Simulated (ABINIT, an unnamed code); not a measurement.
# Mo (Im-3m): electron-phonon coupling, part 2 of 7

How strong is the electron-phonon coupling in Mo (Im-3m)?

ABINIT 10.8.3; DFT PBE, scalar-relativistic, plane waves, PseudoDojo norm-conserving pseudopotentials.

So far. Step 3 (Relaxation): The volume changes by +1.4 % in this run and stands +1.4 % from the first cell. Step 4 (Ground state): The cell stands at -0.57 GPa: the relaxation ran with a smoothed and higher cutoff, and the difference is a stress of the finite basis. The relaxed cell has a = 3.161 Å (conventional setting).

### Step 5. Zone-centre response

At q = 0 one unit cell holds all displacements. The response is solved for single atoms along the cell's directions, and symmetry skips those that follow from others. The crystal is treated as a metal, which screens a static field, so no field response is asked.

The input, dfpt_gamma.abi:

```

# common to the responses
getwfk_filepath "gso_WFK"
kptopt 2
nqpt 1
qpt 0.0 0.0 0.0
asr 0
chneut 0

# displacements
rfphon 1
rfatpol 1 1
rfdir 1 1 1
tolvrs 1.0d-10
prtwf 0
prtpot 1

# basis, mesh and filling
ecut 36.0
ngkpt 12 12 12
nshiftk 1
shiftk 0.0 0.0 0.0
istwfk *1
occopt 7
tsmear 0.01
nband 13
nstep 100
diemac 1000000.0
prtebands 0
prtgsr 0

# cell and atoms
acell 5.173722897 5.173722897 5.173722897
rprim 
    -0.5773502692 0.5773502692 0.5773502692
    0.5773502692 -0.5773502692 0.5773502692
    0.5773502692 0.5773502692 -0.5773502692
ntypat 1
znucl 42
natom 1
typat 1
xred 
    0.0 0.0 0.0
pp_dirpath "./pseudo"
pseudos "Mo.upf"
```

Launch:

```console
$ OMP_NUM_THREADS=1 mpirun -n 16 abinit dfpt_gamma.abi > dfpt_gamma.log
```

Numbers of over 12 decimals in the logs are rounded to 6 here.

dfpt_gamma.abo, the main output file:

```text
[banners, grids, parts of the stress and lines that vanish by symmetry left out]
- input  file    -> dfpt_gamma.abi
- output file    -> dfpt_gamma.abo
- root for input  files -> dfpt_gammai
- root for output files -> dfpt_gammao

 Symmetries : space group Im -3 m (#229); Bravais cI (body-center cubic)
================================================================================
 Values of the parameters that define the memory need of the present run (RF).
     intxc =       0      iscf =       7    lmnmax =       6     lnmax =       6
     mgfft =      30  mpssoang =       3    mqgrid =    3001     natom =       1
  nloc_mem =       1    nspden =       1   nspinor =       1    nsppol =       1
      nsym =      48    n1xccc =    2501    ntypat =       1    occopt =       7
   xclevel =       2
-    mband =          13        mffmem =           1         mkmem =          55
-   mkqmem =          55        mk1mem =          55           mpw =        1144
      nfft =       27000          nkpt =         868
- my_mband =          13
================================================================================
================================================================================

--------------------------------------------------------------------------------
------------- Echo of variables that govern the present computation ------------
--------------------------------------------------------------------------------
-
- outvars: echo of selected default values
-   iomode0 =  0 , fftalg0 =312 , wfoptalg0 =  0
-
- outvars: echo of global parameters not present in the input file
-  max_nthreads =    1
-
 -outvars: echo values of preprocessed input variables --------
            acell      5.1737228970E+00  5.1737228970E+00  5.1737228970E+00 Bohr
              amu      9.59400000E+01
              asr           0
           chneut           0
             ecut      3.60000000E+01 Hartree
-          fftalg         312
           istwfk        1    0    0    0    0    0    1    0    0    0
                         0    0    0    0    0    0    0    0    0    0
                         0    0    0    0    0    0    0    0    0    0
                         0    0    0    0    0    0    0    0    0    0
                         0    0    0    0    0    0    0    0    0    0
                       outvar_i_n : Printing only first  50 k-points.
              ixc     -101130
              kpt      0.00000000E+00  0.00000000E+00  0.00000000E+00
                       8.33333333E-02  0.00000000E+00  0.00000000E+00
                       1.66666667E-01  0.00000000E+00  0.00000000E+00
                       2.50000000E-01  0.00000000E+00  0.00000000E+00
                       [...]
                       outvar_i_n : Printing only first  50 k-points.
           kptopt           2
         kptrlatt       12    0    0      0   12    0      0    0   12
          kptrlen      6.20846748E+01
P           mkmem          55
P          mkqmem          55
P          mk1mem          55
            natom           1
            nband          13
           nbdbuf           2
            ngfft          30      30      30
             nkpt         868
             nqpt           1
            nstep         100
             nsym          48
           ntypat           1
              occ      2.000000  2.000000  2.000000  2.000000  2.000000  2.000000
                       2.000000  0.000000  0.000000  0.000000  0.000000  0.000000
                       0.000000
                       2.000000  2.000000  2.000000  2.000000  2.000000  2.000000
                       [...]
                       prtocc : prtvol=0, do not print more k-points.
           occopt           7
        optdriver           1
        prtebands           0
           prtgsr           0
           prtpot           1
            prtwf           0
           rfphon           1
            rprim     -5.7735026920E-01  5.7735026920E-01  5.7735026920E-01
                       5.7735026920E-01 -5.7735026920E-01  5.7735026920E-01
                       5.7735026920E-01  5.7735026920E-01 -5.7735026920E-01
          spgroup         229
           symrel      1  0  0   0  1  0   0  0  1      -1  0  0   0 -1  0   0  0 -1
                      -1 -1 -1   0  0  1   0  1  0       1  1  1   0  0 -1   0 -1  0
                       0  1  0   1  0  0  -1 -1 -1       0 -1  0  -1  0  0   1  1  1
                       0  0  1  -1 -1 -1   1  0  0       0  0 -1   1  1  1  -1  0  0
                       [...]
           tolvrs      1.00000000E-10
            typat      1
              wtk        0.00058    0.00116    0.00116    0.00116    0.00116    0.00116
                         0.00058    0.00116    0.00116    0.00116    0.00116    0.00116
                         0.00116    0.00116    0.00116    0.00116    0.00116    0.00116
                         0.00116    0.00116    0.00116    0.00116    0.00116    0.00116
                       [...]
                       outvars : Printing only first  50 k-points.
            znucl       42.00000

================================================================================

 chkinp: Checking input parameters for consistency.

================================================================================
== DATASET  1 ==================================================================
-   mpi_nproc: 16, omp_nthreads: 1 (-1 if OMP is not activated)

--- !DatasetInfo
iteration_state: {dtset: 1, }
dimensions: {natom: 1, nkpt: 868, mband: 13, nsppol: 1, nspinor: 1, nspden: 1, mpw: 1144, }
cutoff_energies: {ecut:  36.0, pawecutdg:  -1.0, }
electrons: {nelect:   1.40000000E+01, charge:   0.00000000E+00, occopt:   7.00000000E+00, tsmear:   1.00000000E-02, }
meta: {optdriver: 1, rfphon: 1, }
...

 mkfilename: getwfk from: gso_WFK

 Real(R)+Recip(G) space primitive vectors, cartesian coordinates (Bohr,Bohr^-1):
 R(1)= -2.9870503  2.9870503  2.9870503  G(1)=  0.0000000  0.1673892  0.1673892
 R(2)=  2.9870503 -2.9870503  2.9870503  G(2)=  0.1673892  0.0000000  0.1673892
 R(3)=  2.9870503  2.9870503 -2.9870503  G(3)=  0.1673892  0.1673892  0.0000000
 Unit cell volume ucvol=  1.0660746E+02 bohr^3
 Angles (23,13,12)=  1.09471221E+02  1.09471221E+02  1.09471221E+02 degrees
 setup1 : take into account q-point for computing boxcut.

 getcut: wavevector=  0.0000  0.0000  0.0000  ngfft=  30  30  30
         ecut(hartree)=     36.000   => boxcut(ratio)=   2.14685

--- Pseudopotential description ------------------------------------------------
- pspini: atom type   1  psp file is ./pseudo/Mo.upf

   2.23397132E+02                                ecore*ucvol(ha*bohr**3)
--------------------------------------------------------------------------------

 ==>  initialize data related to q vector <==

 The list of irreducible perturbations for this q vector is:
    1)    idir= 1    ipert=   1

================================================================================

 The perturbation idir=   2  ipert=   1 is
 symmetric of a previously calculated perturbation.
 So, its SCF calculation is not needed.

 The perturbation idir=   3  ipert=   1 is
 symmetric of a previously calculated perturbation.
 So, its SCF calculation is not needed.

--------------------------------------------------------------------------------
 Perturbation wavevector (in red.coord.)   0.000000  0.000000  0.000000
 Perturbation : displacement of atom   1   along direction   1
 Found     6 symmetries that leave the perturbation invariant.
 symkpt : the number of k-points, thanks to the symmetries,
 is reduced to   189 .

--------------------------------------------------------------------------------

--------------------------------------------------------------------------------

 dfpt_looppert : total number of electrons, from k and k+q
  fully or partially occupied states are    1.400000E+01 and    1.400000E+01.
 Initialisation of the first-order wave-functions :
  ireadwf=   0

--- !BeginCycle
iteration_state: {dtset: 1, }
solver: {iscf: 7, nstep: 100, nline: 4, wfoptalg: 0, }
tolerances: {tolvrs: 1.00E-10, }
...

     iter   2DEtotal(Ha)        deltaE(Ha) residm    vres2
-ETOT  1  0.632466     -1.860E+03 6.655E+00 8.001E+02
 ETOT  2  1.96225615049670E-02 -6.128E-01 4.853E-02 3.361E+01
 ETOT  3  1.07208303935380E-03 -1.855E-02 5.254E-04 1.960E+00
 ETOT  4  1.79928905446047E-04 -8.922E-04 2.425E-05 3.312E-03
 ETOT  5  1.78293794270701E-04 -1.635E-06 1.262E-05 1.750E-05
 ETOT  6  1.78289642200014E-04 -4.152E-09 4.676E-07 4.036E-08
 ETOT  7  1.78289616279415E-04 -2.592E-11 3.290E-07 1.118E-10
 ETOT  8  1.78289640608398E-04  2.433E-11 1.289E-08 2.156E-12

 At SCF step    8       vres2   =  2.16E-12 < tolvrs=  1.00E-10 =>converged.
================================================================================

 ----iterations are completed or convergence reached----

 Mean square residual over all n,k,spin=   64.169E-13; max=  12.890E-09

 Thirteen components of 2nd-order total energy (hartree) are
 1,2,3: 0th-order hamiltonian combined with 1st-order wavefunctions
     kin0=   1.52991028E+03 eigvalue=   4.77922278E+01  local=  -1.18924466E+03
 4,5,6: 1st-order hamiltonian combined with 1st and 0th-order wfs
 loc psp =  -1.75889732E+03  Hartree=   4.37846546E+02     xc=  -1.16430051E+02
 note that "loc psp" includes a xc core correction that could be resolved
 7,8,9: eventually, occupation + non-local contributions
    edocc=   2.43119493E+02     enl0=   9.07947284E+02   enl1=  -1.96298492E+03
 1-9 gives the relaxation energy (to be shifted if some occ is /=2.0)
   erelax=  -1.86094112E+03
 10,11,12 Non-relaxation  contributions : frozen-wavefunctions and Ewald
 fr.local=   8.98933093E+02 fr.nonlo=   9.81493343E+02  Ewald=   0.00000000E+00
 13,14 Frozen wf xc core corrections (1) and (2)
 frxc 1  =  -5.99723137E+01  frxc 2 =   4.04871791E+01
 Resulting in :
 2DEtotal=    0.1782896406E-03 Ha. Also 2DEtotal=    0.485150827425E-02 eV
    (2DErelax=   -1.8609411228E+03 Ha. 2DEnonrelax=    1.8609413011E+03 Ha)
    (  non-var. 2DEtotal :    1.7813744554E-04 Ha)

================================================================================

 ---- first-order wavefunction calculations are completed ----

 ==> Compute Derivative Database <==

  2nd-order matrix (non-cartesian coordinates, masses not included,
   asr not included )
     j1       j2             matrix element
  dir pert dir pert     real part     imaginary part

   1    1   1    1         0.0001781348         0.0000000000
   1    1   2    1        -0.0000593783         0.0000000000
   1    1   3    1        -0.0000593783         0.0000000000
   1    1   2    3         0.0000000000         0.0000000000
   1    1   3    3         0.0000000000         0.0000000000

   2    1   1    1        -0.0000593783         0.0000000000
   2    1   2    1         0.0001781348         0.0000000000
   2    1   3    1        -0.0000593783         0.0000000000
   2    1   1    3         0.0000000000         0.0000000000
   2    1   3    3         0.0000000000         0.0000000000

   3    1   1    1        -0.0000593783         0.0000000000
   3    1   2    1        -0.0000593783         0.0000000000
   3    1   3    1         0.0001781348         0.0000000000
   3    1   1    3         0.0000000000         0.0000000000
   3    1   2    3         0.0000000000         0.0000000000

   1    3   2    1         0.0000000000         0.0000000000
   1    3   3    1         0.0000000000         0.0000000000

   2    3   1    1         0.0000000000         0.0000000000
   2    3   3    1         0.0000000000         0.0000000000

   3    3   1    1         0.0000000000         0.0000000000
   3    3   2    1         0.0000000000         0.0000000000

  Dynamical matrix, in cartesian coordinates,
   if specified in the inputs, asr has been imposed
     j1       j2             matrix element
  dir pert dir pert     real part    imaginary part

   1    1   1    1         0.0000066549         0.0000000000
   1    1   2    1        -0.0000000000         0.0000000000
   1    1   3    1        -0.0000000000         0.0000000000

   2    1   1    1        -0.0000000000         0.0000000000
   2    1   2    1         0.0000066549         0.0000000000
   2    1   3    1        -0.0000000000         0.0000000000

   3    1   1    1        -0.0000000000         0.0000000000
   3    1   2    1        -0.0000000000         0.0000000000
   3    1   3    1         0.0000066549         0.0000000000

  Phonon wavevector (reduced coordinates) :  0.00000  0.00000  0.00000
 Phonon energies in Hartree :
   6.168667E-06  6.168668E-06  6.168668E-06
 Phonon frequencies in cm-1    :
-  1.353866E+00  1.353866E+00  1.353866E+00

== END DATASET(S) ==============================================================
================================================================================

 -outvars: echo values of variables after computation
            acell      5.1737228970E+00  5.1737228970E+00  5.1737228970E+00 Bohr
           etotal      1.7828964061E-04
            fcart      0.0000000000E+00  0.0000000000E+00  0.0000000000E+00
           strten      0.0000000000E+00  0.0000000000E+00  0.0000000000E+00
================================================================================
```

With one atom there are acoustic modes alone, which should vanish; they come out at 1.35 cm⁻¹ in size, the error that the sum rule removes later.

(Continued in part 3 of 7.)

[Host names and launcher messages were left out of these logs when they were recorded.]

[Logs are printed without paths, hosts, clocks, repeated set-up lines and the standing remarks that a program may print on its own settings, such as how far it seeks lower states.]

[Hosts, paths, dates, database ids (printed as entryN), source tags and the programs' standing remarks are cut or masked in the printed files.]
